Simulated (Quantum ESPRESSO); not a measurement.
# Angle-resolved view of monolayer T-PtS2, part 2 of 4

Aim: the bands that angle-resolved photoemission would see on monolayer T-PtS2, and the vacuum level. Spin–orbit coupling is left out of the bands unless a step names it.

Quantum ESPRESSO 7.5; DFT, PBEsol, plane waves, ultrasoft GBRV pseudopotentials, scalar-relativistic.

So far, gap on the k-mesh (eV): step 2 (relaxing the atoms) 2.05.

## (3) Self-consistent run

The self-consistent run comes first.

scf.in reads:

```
&control
  calculation = 'scf'
  prefix = 'pes'
  outdir = './tmp'
  pseudo_dir = './pp'
  tprnfor = .true.
/
&system
  ibrav = 0
  nat = 3
  ntyp = 2
  ecutwfc = 40.0
  ecutrho = 200.0
  occupations = 'smearing'
  nbnd = 22
  smearing = 'fd'
  degauss = 0.00147
/
&electrons
  conv_thr = 1.8e-08
  mixing_beta = 0.3
  electron_maxstep = 120
  mixing_mode = 'local-TF'
/
ATOMIC_SPECIES
S 32.0600 s_pbesol_v1.4.uspp.F.UPF
Pt 195.0840 pt_pbesol_v1.4.uspp.F.UPF
CELL_PARAMETERS angstrom
 3.543200190 0.000000000 0.000000000
 -1.771600100 3.068499950 0.000000000
 0.000000000 0.000000000 17.287617430
ATOMIC_POSITIONS crystal
S 0.333333330 0.666666670 0.569856110
Pt 0.000000000 0.000000000 0.500000000
S 0.666666670 0.333333330 0.430143890
K_POINTS automatic
12 12 1 0 0 0
```

Launch:

```bash
OMP_NUM_THREADS=1 mpirun -n 4 pw.x -nk 4 -in scf.in > scf.out
```

What it wrote:

```text
[banner, memory and clock lines left out]
Program PWSCF v.7.5 starts

          URL

     Message from routine setup:
     using ibrav=0 with symmetry is DISCOURAGED, use correct ibrav instead

     G-vector sticks info

     bravais-lattice index     =            0
     lattice parameter (alat)  =       6.6957  a.u.
     unit-cell volume          =    1268.3922 (a.u.)^3
     number of atoms/cell      =            3
     number of atomic types    =            2
     number of electrons       =        28.00
     number of Kohn-Sham states=           22
     kinetic-energy cutoff     =      40.0000  Ry
     charge density cutoff     =     200.0000  Ry
     scf convergence threshold =      1.8E-08
     mixing beta               =       0.3000
     number of iterations used =            8  local-TF  mixing
     Exchange-correlation= SLA  PW   PSX  PSC
                           (   1   4  10   8   0   0   0)

     celldm(1)=   6.695678  celldm(2)=   0.000000  celldm(3)=   0.000000
     celldm(4)=   0.000000  celldm(5)=   0.000000  celldm(6)=   0.000000

     crystal axes: (cart. coord. in units of alat)
               a(1) = (   1.000000   0.000000   0.000000 )
               a(2) = (  -0.500000   0.866025   0.000000 )
               a(3) = (   0.000000   0.000000   4.879097 )

     reciprocal axes: (cart. coord. in units 2 pi/alat)
               b(1) = (  1.000000  0.577351 -0.000000 )
               b(2) = (  0.000000  1.154701  0.000000 )
               b(3) = (  0.000000 -0.000000  0.204956 )

     PseudoPot. # 1 for S  read from file:
     ./pp/s_pbesol_v1.4.uspp.F.UPF
     Pseudo is Ultrasoft + core correction, Zval =  6.0
     Generated by new atomic code, or converted to UPF format
     Using radial grid of  907 points,  6 beta functions with:
                l(1) =   0
                l(2) =   0
                l(3) =   1
                l(4) =   1
                l(5) =   2
                l(6) =   2
     Q(r) pseudized with  8 coefficients,  rinner =    1.300   1.300   1.300
                                                       1.300   1.300

     PseudoPot. # 2 for Pt read from file:
     ./pp/pt_pbesol_v1.4.uspp.F.UPF
     Pseudo is Ultrasoft + core correction, Zval = 16.0
     Generated by new atomic code, or converted to UPF format
     Using radial grid of  985 points,  6 beta functions with:
                l(1) =   0
                l(2) =   0
                l(3) =   1
                l(4) =   1
                l(5) =   2
                l(6) =   2
     Q(r) pseudized with  8 coefficients,  rinner =    1.300   1.300   1.300
                                                       1.300   1.300

     atomic species   valence    mass     pseudopotential
     S                 6.00    32.06000     S ( 1.00)
     Pt               16.00   195.08400     Pt( 1.00)

     12 Sym. Ops., with inversion, found

   Cartesian axes

     site n.     atom                  positions (alat units)
         1        S      tau(   1) = (  -0.0000000   0.5773500   2.7803832  )
         2        Pt     tau(   2) = (   0.0000000   0.0000000   2.4395485  )
         3        S      tau(   3) = (   0.5000000   0.2886750   2.0987138  )

     number of k points=    19  Fermi-Dirac smearing, width (Ry)=  0.0015
                       cart. coord. in units 2pi/alat
        k(    1) = (   0.0000000   0.0000000   0.0000000), wk =   0.0138889
        k(    2) = (   0.0000000   0.0962251   0.0000000), wk =   0.0833333
        k(    3) = (   0.0000000   0.1924502   0.0000000), wk =   0.0833333
        k(    4) = (   0.0000000   0.2886753   0.0000000), wk =   0.0833333
        k(    5) = (   0.0000000   0.3849004   0.0000000), wk =   0.0833333
        k(    6) = (   0.0000000   0.4811254   0.0000000), wk =   0.0833333
        k(    7) = (   0.0000000  -0.5773505   0.0000000), wk =   0.0416667
        k(    8) = (   0.0833333   0.1443376   0.0000000), wk =   0.0833333
        k(    9) = (   0.0833333   0.2405627   0.0000000), wk =   0.1666667
        k(   10) = (   0.0833333   0.3367878   0.0000000), wk =   0.1666667
        k(   11) = (   0.0833333   0.4330129   0.0000000), wk =   0.1666667
        k(   12) = (   0.0833333   0.5292380   0.0000000), wk =   0.1666667
        k(   13) = (   0.1666667   0.2886753   0.0000000), wk =   0.0833333
        k(   14) = (   0.1666667   0.3849004   0.0000000), wk =   0.1666667
        k(   15) = (   0.1666667   0.4811254   0.0000000), wk =   0.1666667
        k(   16) = (   0.1666667   0.5773505   0.0000000), wk =   0.0833333
        k(   17) = (   0.2500000   0.4330129   0.0000000), wk =   0.0833333
        k(   18) = (   0.2500000   0.5292380   0.0000000), wk =   0.1666667
        k(   19) = (   0.3333333   0.5773505   0.0000000), wk =   0.0277778

     Dense  grid:    60507 G-vectors     FFT dimensions: (  32,  32, 150)

     Smooth grid:    43457 G-vectors     FFT dimensions: (  27,  27, 135)

     Initial potential from superposition of free atoms

     starting charge      27.4999, renormalised to      28.0000

     negative rho (up, down):  1.787E-01 0.000E+00
     Starting wfcs are   20 randomized atomic wfcs +    2 random wfcs

     per-process dynamical memory:    52.1 Mb

     Self-consistent Calculation

     iteration #  1     ecut=    40.00 Ry     beta= 0.30
     Davidson diagonalization with overlap
     ethr =  1.00E-02,  avg # of iterations =  8.6

     negative rho (up, down):  1.686E-01 0.000E+00

     total energy              =    -258.78812796 Ry
     estimated scf accuracy    <       2.30712932 Ry

     iteration #  2     ecut=    40.00 Ry     beta= 0.30
     Davidson diagonalization with overlap
     ethr =  8.24E-03,  avg # of iterations =  1.0

     negative rho (up, down):  1.638E-01 0.000E+00

     total energy              =    -258.47539438 Ry
     estimated scf accuracy    <       0.94029478 Ry

     iteration #  3     ecut=    40.00 Ry     beta= 0.30
     Davidson diagonalization with overlap
     ethr =  3.36E-03,  avg # of iterations =  2.0

     negative rho (up, down):  1.740E-01 0.000E+00

     total energy              =    -258.65673507 Ry
     estimated scf accuracy    <       0.02318439 Ry

     iteration #  4     ecut=    40.00 Ry     beta= 0.30
     Davidson diagonalization with overlap
     ethr =  8.28E-05,  avg # of iterations =  7.5

     negative rho (up, down):  1.857E-01 0.000E+00

     total energy              =    -258.66225099 Ry
     estimated scf accuracy    <       0.01078085 Ry

     iteration #  5     ecut=    40.00 Ry     beta= 0.30
     Davidson diagonalization with overlap
     ethr =  3.85E-05,  avg # of iterations =  2.3

     negative rho (up, down):  1.840E-01 0.000E+00

     total energy              =    -258.66195608 Ry
     estimated scf accuracy    <       0.00274280 Ry

     iteration #  6     ecut=    40.00 Ry     beta= 0.30
     Davidson diagonalization with overlap
     ethr =  9.80E-06,  avg # of iterations =  4.7

     negative rho (up, down):  1.775E-01 0.000E+00

     total energy              =    -258.66207601 Ry
     estimated scf accuracy    <       0.00122469 Ry

     iteration #  7     ecut=    40.00 Ry     beta= 0.30
     Davidson diagonalization with overlap
     ethr =  4.37E-06,  avg # of iterations =  7.6

     negative rho (up, down):  1.774E-01 0.000E+00

     total energy              =    -258.66220587 Ry
     estimated scf accuracy    <       0.00032865 Ry

     iteration #  8     ecut=    40.00 Ry     beta= 0.30
     Davidson diagonalization with overlap
     ethr =  1.17E-06,  avg # of iterations =  5.4

     negative rho (up, down):  1.721E-01 0.000E+00

     total energy              =    -258.66188193 Ry
     estimated scf accuracy    <       0.00054455 Ry

     iteration #  9     ecut=    40.00 Ry     beta= 0.30
     Davidson diagonalization with overlap
     ethr =  1.17E-06,  avg # of iterations =  9.3

     negative rho (up, down):  1.701E-01 0.000E+00

     total energy              =    -258.66195211 Ry
     estimated scf accuracy    <       0.00003349 Ry

     iteration # 10     ecut=    40.00 Ry     beta= 0.30
     Davidson diagonalization with overlap
     ethr =  1.20E-07,  avg # of iterations =  5.7

     negative rho (up, down):  1.684E-01 0.000E+00

     total energy              =    -258.66189237 Ry
     estimated scf accuracy    <       0.00014763 Ry

     iteration # 11     ecut=    40.00 Ry     beta= 0.30
     Davidson diagonalization with overlap
     ethr =  1.20E-07,  avg # of iterations =  6.6

     negative rho (up, down):  1.684E-01 0.000E+00

     total energy              =    -258.66191099 Ry
     estimated scf accuracy    <       0.00000280 Ry

     iteration # 12     ecut=    40.00 Ry     beta= 0.30
     Davidson diagonalization with overlap
     ethr =  1.00E-08,  avg # of iterations =  1.6

     negative rho (up, down):  1.684E-01 0.000E+00

     total energy              =    -258.66191070 Ry
     estimated scf accuracy    <       0.00000168 Ry

     iteration # 13     ecut=    40.00 Ry     beta= 0.30
     Davidson diagonalization with overlap
     ethr =  5.99E-09,  avg # of iterations =  2.0

     negative rho (up, down):  1.685E-01 0.000E+00

     End of self-consistent calculation

          k = 0.0000 0.0000 0.0000 (  5393 PWs)   bands (ev):

   -54.5522 -54.5522 -54.4396 -15.8865 -13.4466  -7.4521  -7.4521  -6.9866
    -4.6499  -4.6499  -2.4000  -2.3315  -1.9305  -1.9305   1.6987   1.6987
     3.7707   4.0416   4.5841   4.6199   6.1101   6.4701

          k = 0.0000 0.0962 0.0000 (  5433 PWs)   bands (ev):

   -54.5538 -54.5526 -54.4394 -15.7953 -13.4727  -7.4367  -7.3946  -6.9068
    -4.7867  -4.7234  -2.8346  -2.1865  -1.8876  -1.7228   1.2353   1.5689
     3.9522   4.2891   4.7970   4.8798   6.1610   6.5409

          k = 0.0000 0.1925 0.0000 (  5420 PWs)   bands (ev):

   -54.5578 -54.5537 -54.4389 -15.5325 -13.5440  -7.3769  -7.2395  -6.6819
    -5.2287  -4.8726  -3.3979  -1.8862  -1.8702  -1.6560   0.4407   1.3304
     4.3803   4.6936   5.1708   5.2775   6.1591   6.7555

          k = 0.0000 0.2887 0.0000 (  5418 PWs)   bands (ev):

   -54.5634 -54.5551 -54.4382 -15.1348 -13.6400  -7.2848  -7.0436  -6.4284
    -5.8139  -4.9502  -3.7181  -2.0783  -2.0513  -1.7678   0.1551   1.2253
     4.5079   5.0104   5.2815   5.9030   6.6407   7.0124

          k = 0.0000 0.3849 0.0000 (  5420 PWs)   bands (ev):

   -54.5690 -54.5565 -54.4374 -14.6780 -13.7291  -7.4662  -6.8925  -6.4687
    -5.7153  -4.8189  -3.8217  -2.8244  -2.5570  -2.0645   0.5608   1.2963
     4.0339   5.6836   5.8792   6.1167   6.8007   7.5659

          k = 0.0000 0.4811 0.0000 (  5422 PWs)   bands (ev):

   -54.5731 -54.5575 -54.4369 -14.3029 -13.7713  -7.9880  -6.8275  -6.1555
    -5.4695  -4.4329  -3.7730  -3.4677  -3.1883  -2.5941   1.0626   1.4140
     3.8811   5.2922   6.5806   6.7234   7.5879   7.9480

          k = 0.0000-0.5774 0.0000 (  5454 PWs)   bands (ev):

   -54.5747 -54.5579 -54.4367 -14.1689 -13.7636  -8.2287  -6.8146  -5.7969
    -5.5689  -3.9305  -3.8560  -3.7736  -3.3705  -3.0493   1.2752   1.4656
     3.9070   5.0119   6.8163   7.4656   7.9545   8.0356

          k = 0.0833 0.1443 0.0000 (  5435 PWs)   bands (ev):

   -54.5565 -54.5534 -54.4391 -15.6182 -13.5214  -7.3949  -7.2914  -6.7551
    -4.9788  -4.9371  -3.2708  -1.9619  -1.8511  -1.6470   0.7259   1.2670
     4.2552   4.5777   5.1295   5.3996   6.0054   6.6656

          k = 0.0833 0.2406 0.0000 (  5415 PWs)   bands (ev):

[...]
4.7396   4.9759   5.3332   5.6942   6.3674   6.8838

          k = 0.0833 0.3368 0.0000 (  5417 PWs)   bands (ev):

[...]
4.5649   5.4383   5.6417   6.3185   6.7200   7.3469

          k = 0.0833 0.4330 0.0000 (  5414 PWs)   bands (ev):

[...]
4.1963   5.8272   6.2632   6.4754   7.2293   7.8317

          k = 0.0833 0.5292 0.0000 (  5420 PWs)   bands (ev):

[...]
4.1130   5.4514   6.8728   7.2426   7.8608   7.9210

          k = 0.1667 0.2887 0.0000 (  5401 PWs)   bands (ev):

[...]
5.2190   5.3753   5.4703   6.2891   6.6708   7.2953

          k = 0.1667 0.3849 0.0000 (  5408 PWs)   bands (ev):

[...]
4.9566   5.8413   6.0867   6.9486   7.1375   7.5644

          k = 0.1667 0.4811 0.0000 (  5418 PWs)   bands (ev):

[...]
4.7006   6.1794   6.7651   7.1436   7.6894   8.1887

          k = 0.1667 0.5774 0.0000 (  5424 PWs)   bands (ev):

   -54.5728 -54.5614 -54.4365 -14.0314 -13.7959  -7.9215  -6.9365  -5.9653
    -5.3654  -5.0711  -4.0058  -3.9459  -2.7708  -2.4246   0.7198   1.0534
     4.6467   6.1527   7.2636   7.4752   7.6427   8.3216

          k = 0.2500 0.4330 0.0000 (  5413 PWs)   bands (ev):

   -54.5705 -54.5621 -54.4367 -14.1397 -13.8217  -7.4362  -6.9693  -6.3912
    -5.4660  -5.4024  -3.8568  -3.5394  -2.9079  -1.8713   0.2976   0.9979
     5.2138   6.0285   6.8864   7.6603   7.7208   7.9557

          k = 0.2500 0.5292 0.0000 (  5414 PWs)   bands (ev):

   -54.5707 -54.5644 -54.4364 -13.9312 -13.8337  -7.5488  -6.9871  -6.5098
    -5.2667  -5.2481  -4.1042  -3.8862  -2.6790  -2.1688   0.4193   0.8579
     5.1906   6.6598   7.2769   7.6793   8.1095   8.2751

          k = 0.3333 0.5774 0.0000 (  5409 PWs)   bands (ev):

   -54.5680 -54.5680 -54.4364 -13.8460 -13.8460  -7.2148  -7.0067  -7.0067
    -5.1742  -5.1742  -4.2412  -3.9617  -2.3795  -2.3795   0.5564   0.5564
     5.3539   7.3865   7.3865   7.7393   7.7563   8.5214

     the Fermi energy is    -0.7038 ev

!    total energy              =    -258.66191107 Ry
     estimated scf accuracy    <          9.9E-09 Ry
     smearing contrib. (-TS)   =       0.00000000 Ry
     internal energy E=F+TS    =    -258.66191107 Ry

     The total energy is F=E-TS. E is the sum of the following terms:
     one-electron contribution =    -965.04609699 Ry
     hartree contribution      =     485.68643440 Ry
     xc contribution           =     -73.32853976 Ry
     ewald contribution        =     294.02629128 Ry

     convergence has been achieved in  13 iterations

     negative rho (up, down):  1.685E-01 0.000E+00

     Forces acting on atoms (cartesian axes, Ry/au):

     atom    1 type  1   force =     0.00000000   -0.00000000    0.00196537
     atom    2 type  2   force =     0.00000000    0.00000000    0.00000000
     atom    3 type  1   force =    -0.00000000   -0.00000000   -0.00196537

     Total force =     0.002779     Total SCF correction =     0.000097

     XML data file, charge density, pseudopotentials, collected wavefunctions

                                        0.00s GPU  (     337 calls)
```

The job ended after 26 s (4 MPI ranks of Intel Xeon Platinum 8375C at 2.90GHz (Ice Lake), shared host).

This step gave:

```
free energy       : -3519.2746 eV
Fermi energy      : -0.7038 eV
gap on the k-mesh : 1.770 eV
```

## (4) Planar potential and vacuum level

pp.x writes the bare plus Hartree potential and average.x takes its planar mean, whose flat part in the vacuum is the vacuum level.

pp.in reads:

```
&inputpp
  prefix = 'pes'
  outdir = './tmp'
  filplot = 'v.dat'
  plot_num = 11
/
```

average.in reads:

```
1
v.dat
1.0
400
3
3.779
```

Launch:

```bash
OMP_NUM_THREADS=1 pp.x -in pp.in > pp.out
OMP_NUM_THREADS=1 average.x < average.in > average.out
```

What it wrote:

```text
[banner, memory and clock lines left out]
Program POST-PROC v.7.5 starts

          URL

     ./tmp/pes.save/

     IMPORTANT: XC functional enforced from input :
     Exchange-correlation= PBESOL
                           (   1   4  10   8   0   0   0)
     Any further DFT definition will be discarded
     Please, verify this is what you really want

     G-vector sticks info

     negative rho (up, down):  1.685E-01 0.000E+00

     Calling punch_plot, plot_num =  11
     Writing data to file  v.dat
     Message from routine chdens:
     namelist plot not found or invalid, exiting
```

Run time: 3.1 s. Hardware: 1 MPI rank.

This step gave:

```
ionisation potential, upper face                                    : 6.341 eV
upper vacuum level less the lowest empty level (Kohn–Sham affinity) : 4.571 eV
ionisation potential, lower face                                    : 6.341 eV
```

From the valence-band maximum. The planar mean, electrostatic potential by z:

```csv
z (Å),"planar mean, electrostatic potential (eV)"
0.0,6.34
0.5,6.34
1.0,6.34
1.5,6.34
2.0,6.34
2.5,6.34
3.0,6.34
3.5,6.34
4.0,6.34
4.5,6.34
5.0,6.32
5.5,6.23
6.0,5.85
6.5,4.03
7.0,-3.59
7.5,-10.6
8.0,-9.10
8.5,-14.2
9.0,-12.4
9.5,-9.23
10.0,-9.08
10.5,0.792
11.0,5.14
11.5,6.09
12.0,6.28
12.5,6.33
13.0,6.34
13.5,6.34
14.0,6.34
14.5,6.34
15.0,6.34
15.5,6.34
16.0,6.34
16.5,6.34
17.0,6.34
```

[end of part 2 of 4]

[Logs are printed without paths, hosts, clocks, repeated set-up lines and the standing remarks that a program may print on its own settings, such as how far it seeks lower states.]

[Hosts, paths, dates, database ids (printed as entryN), source tags and the programs' standing remarks are cut or masked in the printed files.]

[Maps of the electrostatic potential energy from the unnamed code leave out the sawtooth potential of an applied field or a dipole correction, so their vacuum need not be flat; work functions include it.]
